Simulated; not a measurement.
# H_i (6-fold void) in KSbO3 (R-3): charge-transition levels and formation energies, part 2 of 2

Aim: at which Fermi levels does H_i (6-fold void) in KSbO3 (R-3) change its charge? The model is a cell of 40 host atoms with 1 H put in.

Place-levels on LDA runs: charge-transition levels and formation energies with image-charge correction and potential alignment at the atomic sites; PAW set soft_1.

So far. Step 5 (Levels against the band edges, LDA, cutoff 300): Under LDA the gap is 2.99 eV, (+1/0) 4.40 (outside the gap), (0/−1) 2.97 eV; the stage before (LDA) gave a gap of 2.88 eV and levels within 0.12 eV of these. Step 6 (Placing the levels, LDA, cutoff 350): Under LDA the gap is 3.01 eV, (+1/0) 4.42 (outside the gap), (0/−1) 2.99 eV; the stage before (LDA) gave a gap of 2.99 eV and levels within 0.02 eV of these.

## (7) Levels against the band edges, LDA, cutoff 380

Contents of qm1.s3/input.yaml:

```yaml
crystal:
  checkpoint: "../qm1.relax.run"
  host: checkpoint
total_charge: -1
basis:
  ecutwfc: 380
  xc_grid: 2
hamiltonian:
  xc: lda
  pseudopotentials: { kind: paw, paw: { folder: soft_1 }, xc_functional: pbe }
kpoints:
  mp_grid: { grid: [1, 1, 1], shift: [0.25, 0.25, 0.25] }
scf:
  occupations: { method: fixed }
  max_iter: 60
output:
  forces: true
  eigenvalues: true
  charged_corrections:
    epsilon: [3.48, 3.48, 2.84]
    static_epsilon: [8.11, 8.11, 5.57]
    defect_position: [1.0, 0.0, 0.0]
checkpoint:
  write: "../qm1.s3.run"
  compress: false
  write_wavefunctions: false
  write_every: 100000
```

It took 6.5 s on 4 threads of Intel Xeon Platinum 8488C (Sapphire Rapids), shared host; peak memory 0.93 GiB.

Contents of levels.s3.yaml:

```yaml
host:
  run: host.s3.run
states: [qm1.s3.run, q0_M1.s3.run, qp1.s3.run]
geometry_from:
  qm1.s3.run: qm1.relax.run
  q0_M1.s3.run: q0_M1.relax.run
  qp1.s3.run: qp1.relax.run
  host.s3.run: host.relax.run
```

On the command line:

```
> dft place-levels levels.s3.yaml -- --threads 4 --pin off --max-ram 15073MiB
```

Numbers of over 12 decimals in the logs are rounded to 6 here.

What it wrote:

```text
(+1/0) 4.423 eV above the valence edge, in the conduction band; not on the lower envelope
[...]
edges by lda, gap 3.017 eV; the host is sampled to repeats of 10.11 Å
[... the lines on each state left out ...]
```

The job ended after 0.16 s (4 threads).

Under LDA the gap is 3.02 eV, (+1/0) 4.42 (outside the gap), (0/−1) 2.99 eV; the stage before (LDA) gave a gap of 3.01 eV and levels within 0.00 eV of these.

## (8) Levels against the band edges, LDA, cutoff 460

qm1.s4/input.yaml, as its differences from qm1.s3/input.yaml of step 7:

```diff
@@ -5,3 +5,3 @@
 basis:
-  ecutwfc: 380
+  ecutwfc: 460
   xc_grid: 2
@@ -23,3 +23,3 @@
 checkpoint:
-  write: "../qm1.s3.run"
+  write: "../qm1.s4.run"
   compress: false
```

Run time: 7.7 s. Hardware: 4 threads; peak memory 1.1 GiB; 26 s of CPU time.

Contents of levels.s4.yaml:

```yaml
host:
  run: host.s4.run
  levels_from: { run: edges.s4.run }
states: [qm1.s4.run, q0_M1.s4.run, qp1.s4.run]
geometry_from:
  qm1.s4.run: qm1.relax.run
  q0_M1.s4.run: q0_M1.relax.run
  qp1.s4.run: qp1.relax.run
  host.s4.run: host.relax.run
```

On the command line:

```
> dft place-levels levels.s4.yaml -- --threads 4 --pin off --max-ram 15073MiB
```

What it wrote:

```text
(+1/0) 4.430 eV above the valence edge, in the conduction band; not on the lower envelope
[...]
edges by lda of host.levels_from (edges.s4.run), its mesh sampled to repeats of 32.16 Å (the valence edge +0.048 eV and the conduction edge -0.411 eV from those of the host's own run), gap 3.023 eV; the host is sampled to repeats of 10.11 Å
[... the lines on each state left out ...]
```

Elapsed: 0.17 s, on 4 threads.

Under LDA the gap is 3.02 eV, (+1/0) 4.43 (outside the gap), (0/−1) 3.00 eV; the stage before (LDA) gave a gap of 3.02 eV and levels within 0.01 eV of these.

## (9) Placing the levels, LDA, cutoff 520

qm1.s5/input.yaml, as its differences from qm1.s4/input.yaml of step 8:

```diff
@@ -5,3 +5,3 @@
 basis:
-  ecutwfc: 460
+  ecutwfc: 520
   xc_grid: 2
@@ -23,3 +23,3 @@
 checkpoint:
-  write: "../qm1.s4.run"
+  write: "../qm1.s5.run"
   compress: false
```

The job ended after 8 s (4 threads; peak memory 1.2 GiB; 28 s of CPU time).

Contents of levels.s5.yaml:

```yaml
host:
  run: host.s5.run
states: [qm1.s5.run, q0_M1.s5.run, qp1.s5.run]
geometry_from:
  qm1.s5.run: qm1.relax.run
  q0_M1.s5.run: q0_M1.relax.run
  qp1.s5.run: qp1.relax.run
  host.s5.run: host.relax.run
```

On the command line:

```
> dft place-levels levels.s5.yaml -- --threads 4 --pin off --max-ram 15073MiB
```

What it wrote:

```text
(+1/0) 4.428 eV above the valence edge, in the conduction band; not on the lower envelope
[...]
edges by lda, gap 3.021 eV; the host is sampled to repeats of 10.11 Å
[... the lines on each state left out ...]
```

Wall time 0.16 s (4 threads).

Under LDA the gap is 3.02 eV, (+1/0) 4.43 (outside the gap), (0/−1) 2.99 eV; the stage before (LDA) gave a gap of 3.02 eV and levels within 0.00 eV of these.

## (10) Cost and result

Levels between neighbouring charges, in eV above each run's own valence top:

```csv
,gap (eV),(+1/0),(0/−1),CPU time a state at this stage (restarts are quicker than cold starts)
"LDA, (¼, ¼, ¼)",3.02,4.43,2.99,42 s
cutoff 250 eV,2.88,4.28,2.91,17 s
cutoff 300 eV,2.99,4.40,2.97,20 s
cutoff 350 eV,3.01,4.42,2.99,24 s
cutoff 380 eV,3.02,4.42,2.99,30 s
cutoff 460 eV,3.02,4.43,3.00,35 s
cutoff 520 eV,3.02,4.43,2.99,39 s
```

Cost of the single points in the series (mean over the states), on Intel Xeon Platinum 8488C (Sapphire Rapids), shared host:

```csv
setting,threads,wall time,peak memory (GiB),SCF cycles,plane waves
cutoff 250 eV,4,5.1 s,0.91,13,5281
cutoff 300 eV,4,5.8 s,1.1,13,6959
cutoff 350 eV,4,6.8 s,1.3,13,8793
cutoff 380 eV,4,8.6 s,1.4,13,9933
cutoff 460 eV,4,9.8 s,1.6,13,13231
cutoff 520 eV,4,10 s,1.9,13,15925
```

## (11) Summary of results

```
gap of the host                                                             : 3.02 eV (LDA)
level (plus 1/0)                                                            : 4.43 eV above the valence top, past the conduction bottom, not a change between lowest states
level (0/minus 1)                                                           : 2.99 eV above the valence top, not a change between lowest states
lowest of the charges placed, just above the valence top (0.02 eV)          : +1
lowest of the charges placed, just below the conduction bottom (0.02 eV)    : +1
lowest formation energy at mid-gap of the charges run, elemental references : -0.74 eV
standing of these levels                                                    : doubtful, see below
```

**Reading.** Of the charges placed (−1, 0 and +1), +1 is the lowest from 0.02 eV above the valence top to 0.02 eV below the conduction bottom, a gap of 3.02 eV. A neutral run at a charged structure lies 1.29 eV below the neutral state placed. Unless it holds a band carrier, charge 0 isn't at its lowest here, and with that energy the steps would read (+1/0) 3.14 eV and (0/−1) 4.28 eV, which can change which charges are lowest. Charges above +1 were not placed, so these runs say nothing of levels that involve them. States placed: +1 at 0 μB; 0 at 1 μB; −1 at 0 μB. Other spin states or structures, where not listed, weren't placed. Against the last setting (cutoff 520 eV) the levels differ by up to 0.15 eV at cutoff 250 eV, 0.03 eV at cutoff 300 eV, 0.01 eV at cutoff 350 eV, 0.00 eV at cutoff 380 eV, 0.00 eV at cutoff 460 eV; coarse members of the series are not the defect's levels. At charge +1 the atom put in ends up to 1.6 Å from its starting place, so the name tells the start alone and the levels can join different sites. H is taken at its element; compounds, which aren't counted here, bound the chemical potentials and would shift these formation energies. Limits: one k-point off the zone centre stands for the whole zone; the images are only 6.7 Å apart; LDA makes the gap too small and tends to spread out bound carriers; where a gas molecule sets a chemical potential or the host's formation energy, its binding is uncorrected; spin–orbit coupling, which can matter with heavy atoms, is left out.

[Logs are printed without paths, hosts, clocks, repeated set-up lines and the standing remarks that a program may print on its own settings, such as how far it seeks lower states.]

[Hosts, paths, dates, database ids (printed as entryN), source tags and the programs' standing remarks are cut or masked in the printed files.]

[Where a table of states has a column of steps, it counts the stored structures, which are thinned; the runs took as many ionic steps or more.]

[A defect's name tells the site on which it was built; relaxed atoms can leave that site.]

[For some hosts the program warned that the k-mesh of the response run may be too coarse for force constants and the static dielectric constant; such warnings are not shown here.]
